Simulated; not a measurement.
# A failed many-body run on CdGa2Se4 (I-4)

Aim: the G0W0 gap of CdGa2Se4 (I-4). The first input has a fault.

Main program and level: unnamed code; G0W0 on LDA, plane waves, PAW; PAW set soft_1.

**1. The starting structure**

The structure is tetragonal, space group I-4 (No. 82). The conventional cell has a = 5.743 Å, b = 5.743 Å, c = 10.730 Å, α = 90.00°, β = 90.00°, γ = 90.00°. Cd has 4 Se at 2.62 Å nearest. Nearest to Ga lie 4 Se at 2.41 Å. Nearest to Se lie 2 Ga at 2.41 Å and 1 Cd at 2.62 Å. Farther neighbours and most contacts between anions are not listed.

Geometry: measured cell, ions relaxed with LDA. The runs that relaxed it are not among those shown.

**2. First try**

File input.yaml:

```yaml
crystal:
  lattice:
    - [-2.8715, 2.8715, 5.365]
    - [2.8715, -2.8715, 5.365]
    - [2.8715, 2.8715, -5.365]
  atoms:
    - { symbol: Cd, position: [0.0, 0.0, 0.0] }
    - { symbol: Ga, position: [0.75, 0.25, 0.5] }
    - { symbol: Ga, position: [0.5, 0.5, 0.0] }
    - { symbol: Se, position: [0.3968223947, 0.4127217185, 0.5321185267] }
    - { symbol: Se, position: [0.5872782815, 0.1193968083, -0.0158993237] }
    - { symbol: Se, position: [0.8806031917, 0.864703868, 0.4678814733] }
    - { symbol: Se, position: [0.135296132, 0.6031776053, 1.0158993237] }
kpoints:
  mp_grid: { grid: [4, 4, 4] }
hamiltonian:
  xc: lda
  pseudopotentials: { kind: paw, paw: { folder: soft_1 }, xc_functional: pbe }
scf:
  occupations: { method: fixed }
gw:
  n_empty_bands: 4
  ecut_chi: 40
  qp_bands: [v2, c2]
  qp_kpoints: band_edges
  screening: { model: contour_deformation }
```

Run with:

```console
$ dft run input.yaml --threads 2 --pin off --max-ram 92160MiB --backend cuda --events-out ev --progress --plain --runs-dir out --devices 1 --max-vram 13GiB
```

Numbers of over 12 decimals in the logs are rounded to 6 here.

What it wrote:

```text
GPUs: using 1 of 1 available (devices: 1).
Engine: dft, x86_64-unknown-linux-gnu
Pseudopotentials: kind: paw
Pseudopotential: Cd, paw, valence charge 20, recommended cutoff 420 eV (normal), soft_1/Cd.paw
Pseudopotential: Ga, paw, valence charge 13, recommended cutoff 420 eV (normal), soft_1/Ga.paw
Pseudopotential: Se, paw, valence charge 16, recommended cutoff 420 eV (normal), soft_1/Se.paw
Functional definition: SPW92
  exchange = slater_x
  correlation = pw_c
device memory: the entry about to start is reckoned to put 3.0 GiB on a device that reports 44.0 GiB free (of which the cap on the GPU budget leaves the run 13.0 GiB)
GPU FFT provider: cuFFT
GPU libraries: cuBLAS 13.8.2, cuFFT 12.4.0, cuSOLVER 12.3.4
Crystal: 7 atoms, lattice volume = 176.949 Å³
Basis set: ecut = 420 eV, 3457 PW (Γ)
Bands: 66, of which v1, the nominal top of the filled ones, is band 55 counted from 1 (54 counted from 0)
Symmetry: 4 space group operations
Space group: I-4 (ITA 82), of the structure as read, at distance tolerance 5.6e-5 Å
k-points: 14 of 64 (time reversal used)
Non-local potential: Cd, projectors of the file, l = 0: 3, l = 1: 2, l = 2: 2, l = 3: 1
Non-local potential: Ga, projectors of the file, l = 0: 2, l = 1: 2, l = 2: 3, l = 3: 1
Non-local potential: Se, projectors of the file, l = 0: 2, l = 1: 2, l = 2: 3, l = 3: 1
PAW form: soft (Blöchl's): semilocal exchange-correlation on the pseudo side does not see the compensation charge
PAW frozen core: Cd, regenerated for the run's functional, and the local potential with it (the file was generated under x = pbe(κ = 0.804, μ = 0.219515), c = pbe(β = 0.066725))
PAW frozen core: Ga, regenerated for the run's functional, and the local potential with it (the file was generated under x = pbe(κ = 0.804, μ = 0.219515), c = pbe(β = 0.066725))
PAW frozen core: Se, regenerated for the run's functional, and the local potential with it (the file was generated under x = pbe(κ = 0.804, μ = 0.219515), c = pbe(β = 0.066725))
PAW one-centre angular grid: Cd, 590 points (default); XC on 64 Gauss nodes
PAW one-centre angular grid: Ga, 590 points (default); XC on 64 Gauss nodes
PAW one-centre angular grid: Se, 590 points (default); XC on 64 Gauss nodes
Initial density: superposition of atomic densities (chi_scale 0.1, normalization cell, long waves kept (reshape's long-wave potential 0.03 eV rms))
Initial wavefunctions: pseudopotential atomic-orbital guess
GPU buffer pool allocated for 91125 grid points (all kernels)
GPU transforms: local potential and band sums: pruned to the plane-wave sphere, on 45×45×45
Functional: x = slater, c = lda
SCF iter   1: F=—  HF=-37070.924277 eV  |F-HF|=—  |Δ(HF+E_count)|=         —  Δρ=5.37e-2  dr2=5.23e0  ethr=3.10e-3  ⟨swp⟩=4.9  Hψ=2721  notcnv=0  defer=121
preconditioner: auto → Resta (q_TF=auto, 2.520 Å⁻¹)  ε∞=3.3  [insulator: Δε(μ)=1.062 eV  Ē_g=14.433 eV  n_scr=60 (ndim 8)  ℏωp=22.0 eV  f_vac=0.048  ε∞_Penn≈3.3]
SCF iter   2: F=—  HF=-37069.281261 eV  |F-HF|=—  |Δ(HF+E_count)|=    1.64e0  Δρ=2.11e-2  dr2=6.06e-1  ethr=3.10e-3  ⟨swp⟩=2.9  Hψ=1925  notcnv=0  defer=121
SCF iter   3: F=—  HF=-37069.013174 eV  |F-HF|=—  |Δ(HF+E_count)|=   2.68e-1  Δρ=8.61e-3  dr2=1.01e-1  ethr=5.51e-4  ⟨swp⟩=2.1  Hψ=1328  notcnv=0  defer=120
SCF iter   4: F=—  HF=-37068.980268 eV  |F-HF|=—  |Δ(HF+E_count)|=   3.29e-2  Δρ=2.12e-3  dr2=7.83e-3  ethr=9.16e-5  ⟨swp⟩=2.6  Hψ=1502  notcnv=0  defer=126
SCF iter   5: F=—  HF=-37068.978670 eV  |F-HF|=—  |Δ(HF+E_count)|=   1.60e-3  Δρ=8.31e-4  dr2=1.55e-3  ethr=7.12e-6  ⟨swp⟩=2.1  Hψ=1366  notcnv=0  defer=126
SCF iter   6: F=—  HF=-37068.978855 eV  |F-HF|=—  |Δ(HF+E_count)|=   1.85e-4  Δρ=2.53e-4  dr2=1.53e-4  ethr=1.41e-6  ⟨swp⟩=2.0  Hψ=1324  notcnv=0  defer=126
SCF iter   7: F=—  HF=-37068.978873 eV  |F-HF|=—  |Δ(HF+E_count)|=   1.86e-5  Δρ=5.57e-5  dr2=7.00e-6  ethr=1.39e-7  ⟨swp⟩=2.4  Hψ=1602  notcnv=0  defer=71
[...]
eigenvalues of the whole cell's RPA ε∞ on this k-mesh (on a slab, of 1 + 4πα/V) = 6.4480, 6.7091, 6.7091; static W/v taken at q = 0 is 0.150909
  gw.qp_kpoints: band_edges: 12 of 14 stored k-points solved, in 1 pass; an edge of the gap read off the rows below is read off those points alone
    valence top: of the k-points left out ik 8 came nearest to being solved in a further pass, in band 55 (counted from 1, as in the quasiparticle table): it holds the edge there only if its correction is more favourable than any solved in that band by at least 0.599 eV; those differ by 0.184 eV
    conduction bottom: of the k-points left out ik 8 came nearest to being solved in a further pass, in band 56 (counted from 1, as in the quasiparticle table): it holds the edge there only if its correction is more favourable than any solved in that band by at least 1.293 eV; those differ by 0.143 eV
  `?` marks the rows in doubt; gw_qp.tsv's column doubts and the gw_qp event give each row's grounds
    ik  band        ε_KS         Σx   Σc(E_QP)       V_xc       Z   E_QP_lin       E_QP  E_QP is
     0    54      6.4454   -18.6499     2.4971   -16.6224  0.7640     6.9088     6.9149  root
     0    55      6.4454   -18.6499     2.4971   -16.6224  0.7640     6.9088     6.9149  root
     0    56      7.7320   -10.3393    -1.6456   -14.4087  0.8063    10.1968    10.1558  root
     0    57      9.3194    -8.9819    -2.0333   -13.4376  0.8054    11.8498    11.7418  root ?
     1    54      5.7909   -17.2540     2.7336   -14.8693  0.7391     6.1355     6.1398  root
     1    55      6.2771   -18.3631     2.5862   -16.2001  0.7571     6.6949     6.7003  root
     1    56      9.2225   -11.0927    -1.9760   -15.5410  0.7916    11.8326    11.6948  root ?
     1    57      9.4475    -8.3706    -1.9796   -12.7982  0.8141    12.0031    11.8955  root ?
     2    54      5.9996   -17.9045     2.6665   -15.6407  0.7504     6.3971     6.4023  root
     2    55      6.0807   -17.9226     2.7041   -15.6168  0.7474     6.4737     6.4789  root
     2    56      8.4506    -9.8605    -1.8670   -14.2242  0.8082    11.0189    10.9472  root
     2    57      8.8015    -9.8527    -1.8966   -14.1780  0.8024    11.3150    11.2302  root
     3    54      6.0241   -18.0811     2.5849   -15.9148  0.7548     6.4372     6.4426  root
     3    55      6.2782   -18.0503     2.5765   -15.9148  0.7565     6.7133     6.7192  root
     3    56      9.0072   -11.2397    -1.8036   -15.4955  0.7960    11.5576    11.4594  root
     3    57      9.7900    -9.4997    -2.1362   -14.1440  0.8001    12.4550    12.2980  root ?
     4    54      5.7209   -17.8175     2.7594   -15.3859  0.7416     6.0449     6.0487  root
     4    55      6.0480   -17.7221     2.7008   -15.4064  0.7467     6.4283     6.4331  root
     4    56      9.1972   -10.5787    -1.9772   -15.0395  0.7971    11.8047    11.6808  root ?
     4    57      9.4828   -10.3185    -2.0931   -14.9565  0.7977    12.1871    12.0277  root ?
[...]
5    56      9.1870   -10.5476    -1.9659   -15.0095  0.7981    11.8077    11.6830  root ?
     5    57      9.4379   -10.2499    -2.0657   -14.8158  0.7973    12.0834    11.9381  root ?
[...]
6    56      9.6703   -11.0901    -2.2168   -15.8476  0.7849    12.3935    12.2110  root ?
     6    57      9.9498   -10.0826    -2.2176   -14.8972  0.7933    12.7162    12.5468  root ?
[...]
7    56      8.8897   -10.1028    -1.9031   -14.5257  0.8034    11.5138    11.4095  root ?
     7    57      9.4212    -9.1796    -1.9915   -13.6418  0.8082    12.0154    11.8918  root ?
[...]
9    57      9.2670    -9.0781    -1.9740   -13.5210  0.8077    11.8481    11.7359  root ?
[...]
10    56      9.2771    -9.9474    -1.9895   -14.4218  0.8020    11.8907    11.7620  root ?
    10    57      9.4137    -9.3777    -1.9883   -13.8563  0.8074    12.0305    11.9040  root ?
    11    54      5.7643   -17.9543     2.6957   -15.6256  0.7474     6.1270     6.1314  root
    11    55      6.1407   -17.8604     2.7035   -15.5336  0.7478     6.5127     6.5173  root
    11    56      9.4852   -10.3910    -2.1192   -15.0364  0.7949    12.1802    12.0114  root ?
    11    57      9.9830   -10.1691    -2.2509   -15.1025  0.7928    12.8440    12.6656  root ?
    13    54      5.5936   -17.4297     2.8455   -14.8700  0.7339     5.8763     5.8793  root
    13    55      5.5936   -17.4297     2.8455   -14.8700  0.7339     5.8763     5.8793  root
    13    56      8.9140    -9.1314    -1.9335   -13.4625  0.8089    11.3878    11.3116  root
    13    57      9.0677    -9.6145    -1.9677   -14.0394  0.8038    11.6312    11.5249  root ?
[key lines of the parts left out:]
SCF converged after 9 iterations
Free energy (F): -37068.978878 eV
Fermi energy:    6.445402 eV
```

Elapsed: 24 s, on 1 × NVIDIA H100 80GB HBM3 (shared by 6 runs) with 2 threads of AMD EPYC 7R13 (Zen 3), shared host; peak memory 1.1 GiB.

The column dr2 measures how far the density is from self-consistency, as an energy; F and HF (Harris–Foulkes) agree once it is small.

**What went wrong?**

The run ended normally, though the input holds a fault or crude settings.

The fault: four empty bands in G0W0. The sums over empty states are cut off almost at the gap, so screening and correlation are far from complete.

It printed a gap of 3.24 eV, which is an artefact of the settings.

**3. A better input**

Now the one-shot GW correction: screening in the RPA, then the self-energy of the levels asked for. This step takes PAW set soft_1 files.

Edit input.yaml of step 2 so:

```diff
@@ -21,4 +21,4 @@
 gw:
-  n_empty_bands: 4
-  ecut_chi: 40
+  n_empty_bands: 450
+  ecut_chi: 108
   qp_bands: [v2, c2]
```

What it wrote:

```text
GPUs: using 1 of 1 available (devices: 1).
[...]
GPU FFT provider: cuFFT
GPU libraries: cuBLAS 13.8.2, cuFFT 12.4.0, cuSOLVER 12.3.4
Crystal: 7 atoms, lattice volume = 176.949 Å³
Basis set: ecut = 420 eV, 3457 PW (Γ)
Bands: 66, of which v1, the nominal top of the filled ones, is band 55 counted from 1 (54 counted from 0)
[... 1 set-up line as in the run before ...]
[...]
k-points: 14 of 64 (time reversal used)
[...]
GPU buffer pool allocated for 91125 grid points (all kernels)
[...]
SCF iter   1: F=—  HF=-37070.924277 eV  |F-HF|=—  |Δ(HF+E_count)|=         —  Δρ=5.37e-2  dr2=5.23e0  ethr=3.10e-3  ⟨swp⟩=4.9  Hψ=2721  notcnv=0  defer=121
[...]
SCF iter   9: F=-37068.978878 eV  HF=-37068.978878 eV  |F-HF|=2.37e-8  |Δ(HF+E_count)|=   3.99e-7  Δρ=5.68e-6  dr2=5.96e-8  ethr=9.09e-11  ⟨swp⟩=10.9  Hψ=4193  notcnv=0
SCF 1 converged in 9 iterations: F = -37068.978878 eV  dr2 = 5.96e-8
[...]
0    54      6.4454   -18.6499     1.6205   -16.6224  0.7576     6.0348     6.0383  root
     0    55      6.4454   -18.6499     1.6205   -16.6224  0.7576     6.0348     6.0383  root
     0    56      7.7320   -10.3393    -3.4168   -14.4087  0.7858     8.3925     8.3845  root
     0    57      9.3194    -8.9819    -3.8564   -13.4376  0.7780     9.9267     9.9186  root
     1    54      5.7909   -17.2540     1.9166   -14.8693  0.7458     5.3170     5.3228  root
     1    55      6.2771   -18.3631     1.7324   -16.2001  0.7541     5.8424     5.8465  root
     1    56      9.2225   -11.0927    -3.7605   -15.5410  0.7694     9.9214     9.9103  root
     1    57      9.4475    -8.3706    -3.8763   -12.7982  0.7818    10.0055     9.9988  root
[...]
13    54      5.5936   -17.4297     2.0726   -14.8700  0.7428     5.0999     5.1065  root
    13    55      5.5936   -17.4297     2.0726   -14.8700  0.7428     5.0999     5.1065  root
    13    56      8.9140    -9.1314    -3.7452   -13.4625  0.7815     9.5071     9.4998  root
    13    57      9.0677    -9.6145    -3.7858   -14.0394  0.7769     9.7159     9.7067  root
[key lines of the parts left out:]
SCF converged after 9 iterations
Free energy (F): -37068.978878 eV
Fermi energy:    6.445402 eV
```

Wall time 77 s (1 × NVIDIA H100 80GB HBM3 (shared by 6 runs) with 2 threads); peak memory 2.2 GiB.

Numbers from this step:

```
bands summed                                 : 505
RPA ε∞ on this mesh (eigenvalues)            : 7.954, 8.292, 8.292
plane waves in the screening matrix          : 437
q-points in the mesh                         : 64
G0W0 gap on the mesh                         : 2.346 eV
k of the valence top                         : 0, 0, 0
k of the conduction bottom                   : 0, 0, 0
starting gap on the mesh                     : 1.287 eV
Z at the valence top                         : 0.7576
Z at the conduction bottom                   : 0.7858
least direct G0W0 gap on the computed points : 2.346 eV
```

The gap on the mesh goes from 1.29 eV to 2.35 eV, a correction of +1.06 eV. Between the two edge states, bare exchange in place of the xc potential would open the gap by 6.10 eV, and correlation takes back 5.04 eV.

**4. Outcome**

| Quantity | Value |
| --- | --- |
| first try | converged after 24 s |
| better run | G0W0 gap on the mesh 2.35 eV (4×4×4 mesh, 450 empty bands, screening to 108 eV, PAW set soft_1 files) |

**Reading.** The second run differs in: empty bands and screening cutoff (eV). Bands and cutoff are finite, so the gap is not at the basis limit. The miss can reach some tenths of an eV and take either sign; the mesh is an error of its own. The many-body steps are scalar-relativistic: spin-orbit coupling is not in them.

[Paths, hosts, dates, memory and timing lines, banners, echoed tables and standing remarks are left out of the program output.]

[Logs are printed without paths, hosts, clocks, repeated set-up lines and the standing remarks that a program may print on its own settings, such as how far it seeks lower states.]

[Runs of the session that timed out or met a known fault of the program may be left out.]

[Cells called generated may have been cut or substituted from an entry of the Crystallography Open Database or the Materials Project.]

[Hosts, paths, dates, database ids (printed as entryN), source tags and the programs' standing remarks are cut or masked in the printed files.]
